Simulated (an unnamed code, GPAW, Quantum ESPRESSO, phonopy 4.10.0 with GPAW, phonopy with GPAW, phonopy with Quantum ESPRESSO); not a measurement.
# Be (Im-3m): bases and programs for finite displacements, part 2 of 2

Wanted: supercells of Be (Im-3m) of one size, with several sources of forces.

Quantum ESPRESSO 7.5; DFT LDA, plane waves, GBRV ultrasoft pseudopotentials (first level; the others are named where they enter).

So far, highest frequency (cm⁻¹): step 5 (force constants by phonopy, Quantum ESPRESSO LDA (own cell)) 676; step 7 (force constants by phonopy, GPAW LDA) 678.

This is not the structure that Be takes at ambient pressure and room temperature (hexagonal, No. 194); it is a model or a phase of other conditions.

## (9) Displaced cells, GPAW LDA dzp

Atomic orbitals (dzp) on a grid make a smaller and less complete basis than plane waves.

This step: DFT LDA, scalar-relativistic, numerical atomic orbitals (dzp), GPAW PAW setups (GPAW 26.7.0).

The input, forces.py:

```python
import os
import numpy as np
from ase.io import read, write
from gpaw import GPAW, FermiDirac
from glob import glob
from ase.parallel import parprint, world

def calculator(label):
    return GPAW(mode='lcao', basis='dzp', h=0.14, xc='LDA', kpts={'size': (7, 7, 7), 'gamma': True},
                occupations=FermiDirac(0.1), convergence={'density': 1e-7}, maxiter=200, txt=label + '.txt')

forces = []
for name in sorted(glob('POSCAR-*')):
    atoms = read(name, format='vasp')
    atoms.calc = calculator(name.replace('POSCAR', 'disp'))
    forces.append(atoms.get_forces())
    parprint(name, 'energy', round(atoms.get_potential_energy(), 6), 'eV  largest force', round(float(abs(forces[-1]).max()), 5), 'eV/A', flush=True)
if world.rank == 0:
    np.save('forces.npy', np.array(forces))
```

The input, POSCAR:

```
Be
 1.0000000000000000
     1.2316940000000010    1.2316940000000001    1.2316940000000007
    -1.2316940000000005    1.2316940000000005    1.2316940000000003
    -1.2316940000000005   -1.2316940000000003    1.2316940000000005
 Be 
   1
Direct
  0.0000000000000000  0.0000000000000000 -0.0000000000000000
```

The input, displace.py:

```python
import phonopy
from phonopy.interface.calculator import read_crystal_structure, write_supercells_with_displacements

cell, info = read_crystal_structure('POSCAR', interface_mode='vasp')
ph = phonopy.Phonopy(cell, supercell_matrix=[3, 3, 3], primitive_matrix='P')
ph.generate_displacements(distance=0.03)
write_supercells_with_displacements('vasp', ph.supercell, ph.supercells_with_displacements)
ph.save('phonopy_disp.yaml')
print(len(ph.supercells_with_displacements), 'displaced supercells of', len(ph.supercell), 'atoms')
```

On the command line:

```bash
python displace.py
mpirun -n 4 gpaw python forces.py
```

Output:

```text
POSCAR-001 energy -93.825266 eV  largest force 0.17286 eV/A
```

Worked out from the results:

```
net force left over, by displaced cell : 0.00113 eV/Å
```

The largest force component is 0.17 eV/Å.

## (10) Force constants by phonopy, GPAW LDA dzp

The input, phonons.py:

```python
import numpy as np
import phonopy

ph = phonopy.load('phonopy_disp.yaml', produce_fc=False, is_nac=False)
f = np.load('forces.npy')
ph.forces = f - f.mean(axis=1, keepdims=True)
ph.produce_force_constants()
ph.symmetrize_force_constants()
ph.run_mesh([3, 3, 3], is_gamma_center=True)
for q, w, x in zip(ph.mesh.qpoints, ph.mesh.weights, ph.mesh.frequencies):
    print('q', np.round(q, 4), 'weight', w, 'THz', np.round(x, 3))
ph.run_mesh([15, 15, 15], is_gamma_center=True)
ph.run_thermal_properties(temperatures=[100, 300], cutoff_frequency=0.05)
for t, F, S, C in zip(*ph.thermal_properties.thermal_properties):
    print(f'T {t:.0f} K  F {F:.3f} kJ/mol  S {S:.3f} J/K/mol  Cv {C:.3f} J/K/mol')
```

On the command line:

```bash
python phonons.py
```

Output:

```text
q [0. 0. 0.] weight 1 THz [0. 0. 0.]
q [0.3333 0.     0.    ] weight 12 THz [-2.367 17.    19.465]
q [-0.3333  0.3333  0.    ] weight 8 THz [14.714 18.595 18.595]
q [0.3333 0.3333 0.3333] weight 6 THz [18.523 18.523 20.772]
T 100 K  F 9.282 kJ/mol  S 1.298 J/K/mol  Cv 2.657 J/K/mol
T 300 K  F 8.229 kJ/mol  S 9.997 J/K/mol  Cv 14.926 J/K/mol
```

Numbers from this step:

```
share of modes beyond 3i cm⁻¹ on the dense interpolated mesh       : 0.0086
lowest frequency on the path                                       : -99.84 cm⁻¹
lowest mode on the q mesh (acoustic ones at the zone centre apart) : -78.97 cm⁻¹
```

Frequencies (cm⁻¹) at each irreducible wavevector; negative means imaginary. Frequencies by wavevector:

| q (fractions) | star | mode 1 | mode 2 | mode 3 |
| --- | --- | --- | --- | --- |
| 0 0 0 | 1 | 0 | 0 | 0 |
| 0.3333 0 0 | 12 | -78.97 | 567.1 | 649.3 |
| -0.3333 0.3333 0 | 8 | 490.8 | 620.3 | 620.3 |
| 0.3333 0.3333 0.3333 | 6 | 617.9 | 617.9 | 692.9 |

Phonopy, no LO-TO term. Phonon branches along the path, in cm⁻¹:

| point | branch 1 | branch 2 | branch 3 |
| --- | --- | --- | --- |
| Γ | 0 | 0 | 0 |
| halfway | 509 | 509 | 625 |
| H | 707 | 707 | 707 |
| halfway | 587 | 662 | 688 |
| N | 58 | 685 | 694 |
| halfway | -100 | 433 | 572 |
| Γ | 0 | 0 | 0 |
| halfway | 279 | 279 | 694 |
| P | 544 | 544 | 544 |
| halfway | 574 | 648 | 648 |
| H | 707 | 707 | 707 |
| jump to P | 544 | 544 | 544 |
| halfway | 318 | 624 | 656 |
| N | 58 | 685 | 694 |

The phonon branches as a text plot (rows in cm⁻¹):

```
    709 |        *******     *             ***           **     *
    675 |       *  *   *********              *       ***     ***
    640 |      *  *     *       *         *         ** *     **
    606 |        *             *               *  **  *     **
    571 |     * *        *      **               *   *     **
    537 |                                *      *   *      *
    503 |      *                  *            * *         *
    468 |    *                                *   **
    434 |     *           *      * *    *    *              *
    399 |
    365 |   **             *      *                          *
    330 |                                   *
    296 |   *                      *   *   *
    262 |  *                *                                 *
    227 |                           *     *
    193 |  *
    158 |                                *                     *
    124 | *                         **  *
     90 | *                            *                        *
     55 |                    **      *
     21 |
    -14 |*                           **
    -48 |                      *    *
    -83 |                       ****
         Γ           H       N        Γ         P        H|P    N
```

The thermal lines of the log leave the imaginary modes out and are not taken as results.

The highest mode goes from 676 cm⁻¹ in the first level to 728 cm⁻¹ in the same cell. An imaginary mode of 79i cm⁻¹ appears.

## (11) The two compared: Quantum ESPRESSO LDA GBRV ultrasoft 45 (own cell) and GPAW LDA dzp

Modes are paired by rank here, not by symmetry.

Worked out from the results:

```
root-mean-square difference             : 59.92 cm⁻¹
largest difference                      : 140 cm⁻¹
root-mean-square difference on the path : 41.9 cm⁻¹
largest difference on the path          : 142.5 cm⁻¹
```

Mode numbers are those of the first run; the acoustic modes at Γ are left out. Frequencies side by side, by row:

| q (reciprocal lattice) | mode | Quantum ESPRESSO LDA GBRV ultrasoft 45 (own cell) (cm⁻¹) | GPAW LDA dzp (cm⁻¹) |
| --- | --- | --- | --- |
| 0.3333 0 0 | 1 | 61.03 | -78.97 |
| 0.3333 0 0 | 2 | 545 | 567.1 |
| 0.3333 0 0 | 3 | 599.5 | 649.3 |
| -0.3333 0.3333 0 | 1 | 435.6 | 490.8 |
| -0.3333 0.3333 0 | 2 | 591.4 | 620.3 |
| -0.3333 0.3333 0 | 3 | 591.4 | 620.3 |
| 0.3333 0.3333 0.3333 | 1 | 611 | 617.9 |
| 0.3333 0.3333 0.3333 | 2 | 611 | 617.9 |
| 0.3333 0.3333 0.3333 | 3 | 622.6 | 692.9 |

Lines: Quantum ESPRESSO LDA GBRV ultrasoft 45 (own cell). Phonon branches along the path, in cm⁻¹:

| point | branch 1 | branch 2 | branch 3 |
| --- | --- | --- | --- |
| Γ | 0 | 0 | 0 |
| halfway | 519 | 519 | 537 |
| H | 676 | 676 | 676 |
| halfway | 541 | 642 | 660 |
| N | 86 | 647 | 652 |
| halfway | 36 | 429 | 520 |
| Γ | 0 | 0 | 0 |
| halfway | 291 | 291 | 630 |
| P | 501 | 501 | 501 |
| halfway | 518 | 626 | 626 |
| H | 676 | 676 | 676 |
| P | 501 | 501 | 501 |
| halfway | 294 | 581 | 614 |
| N | 86 | 647 | 652 |

The same for GPAW LDA dzp:

| point | branch 1 | branch 2 | branch 3 |
| --- | --- | --- | --- |
| Γ | 0 | 0 | 0 |
| H | 707 | 707 | 707 |
| N | 58 | 685 | 694 |
| Γ | 0 | 0 | 0 |
| P | 544 | 544 | 544 |
| H | 707 | 707 | 707 |
| P | 544 | 544 | 544 |
| N | 58 | 685 | 694 |

The first set of phonon branches as a text plot (rows in cm⁻¹):

```
    709 |
    675 |          *******                  *           ***
    640 |         *    ********            * *       *****    ***
    606 |        *      *      **             *     *  *     **
    571 |       *                         *    *   *  *     **
    537 |      *         *      *                **        **
    503 |      *                 *       *      *    *     *
    468 |     *                   *            * *  *      *
    434 |                        *            *   *
    399 |    *            *        *    *    *     *        *
    365 |    *                    *
    330 |                  *                *                *
    296 |   *                      *       *
    262 |                              *  *                   *
    227 |  *                *
    193 |  *                        *    *
    158 |                           *   *                      *
    124 | *
     90 | *                  **      * *                        *
     55 |                      **
     21 |                        ***
    -14 |*                          ***
    -48 |
    -83 |
         Γ           H       N        Γ         P         P     N
```

Differences on the mesh leave out the acoustic modes at Γ and count each listed wavevector once.

The largest difference on the solved modes is 140.0 cm⁻¹, 21 % of the first level's highest frequency, between 61 and 79i cm⁻¹ as paired by rank.

## (12) The ladder

Results are set side by side.

No LO-TO term in any row. Ladder, by row:

| level | volume (Å³/atom) | highest (cm⁻¹) | mean of the real modes (cm⁻¹) | deepest imaginary point, path included (cm⁻¹; 0: none) | zero-point energy (eV/cell) | supercell |
| --- | --- | --- | --- | --- | --- | --- |
| Quantum ESPRESSO LDA GBRV ultrasoft 45 (own cell) | 7.474 | 675.8 | 494.5 | -11.6 | – | 3x3x3 |
| GPAW LDA h 0.14 | 7.474 | 678.1 | 499.5 | 0 | 0.0929 | 3x3x3 |
| GPAW LDA dzp | 7.474 | 728 | 523.9 | -99.8 | – | 3x3x3 |

The highest mode spans 675.8 to 728.0 cm⁻¹ over the rows.

## (13) Summary of results

```
space group after relaxation                                                     : Im-3m
lowest mode on the q mesh (acoustic ones at the zone centre apart) (first level) : 61.0 cm⁻¹
highest frequency, Quantum ESPRESSO LDA GBRV ultrasoft 45 (own cell)             : 675.8 cm⁻¹
highest frequency, GPAW LDA h 0.14                                               : 678.1 cm⁻¹
highest frequency, GPAW LDA dzp                                                  : 728 cm⁻¹
```

In the first level's cell, GPAW LDA h 0.14 misses Quantum ESPRESSO LDA GBRV ultrasoft 45 by 1.3 %, and GPAW LDA dzp, the farthest, misses it by 8.9 % of its highest frequency (root mean square). With Quantum ESPRESSO LDA, Be is stable on the wavevectors solved, and its spectrum reaches 676 cm⁻¹. GPAW LDA h 0.14 and GPAW LDA dzp stand 9.4 % apart by the same measure. Imaginary modes count as negative numbers here; near zero a small change of the force constants moves a frequency far, so these shares overstate differences in soft modes and another measure could rank the levels otherwise. Where modes are paired by rank, a crossing of modes can hide larger changes than these shares show. These are harmonic frequencies at zero temperature: anharmonic shifts and linewidths and thermal expansion are left out. In a metal the frequencies hang on the k mesh and the smearing, most of all near Kohn anomalies. The unnamed code's run uses PAW files made for PBE under another functional. The q mesh stands for a supercell only 6.4 Å across, so branches between the solved wavevectors are rough. The structure comes from a database and need not be the phase that is stable at ambient conditions. The electrons are smeared by 0.1 eV in the forces, which acts like an electron temperature; in a metal or semimetal, modes can move by several per cent with it and with the k mesh.

[Host names and launcher messages were left out of these logs when they were recorded.]

[Logs are printed without paths, hosts, clocks, repeated set-up lines and the standing remarks that a program may print on its own settings, such as how far it seeks lower states.]

[Hosts, paths, dates, database ids (printed as entryN), source tags and the programs' standing remarks are cut or masked in the printed files.]
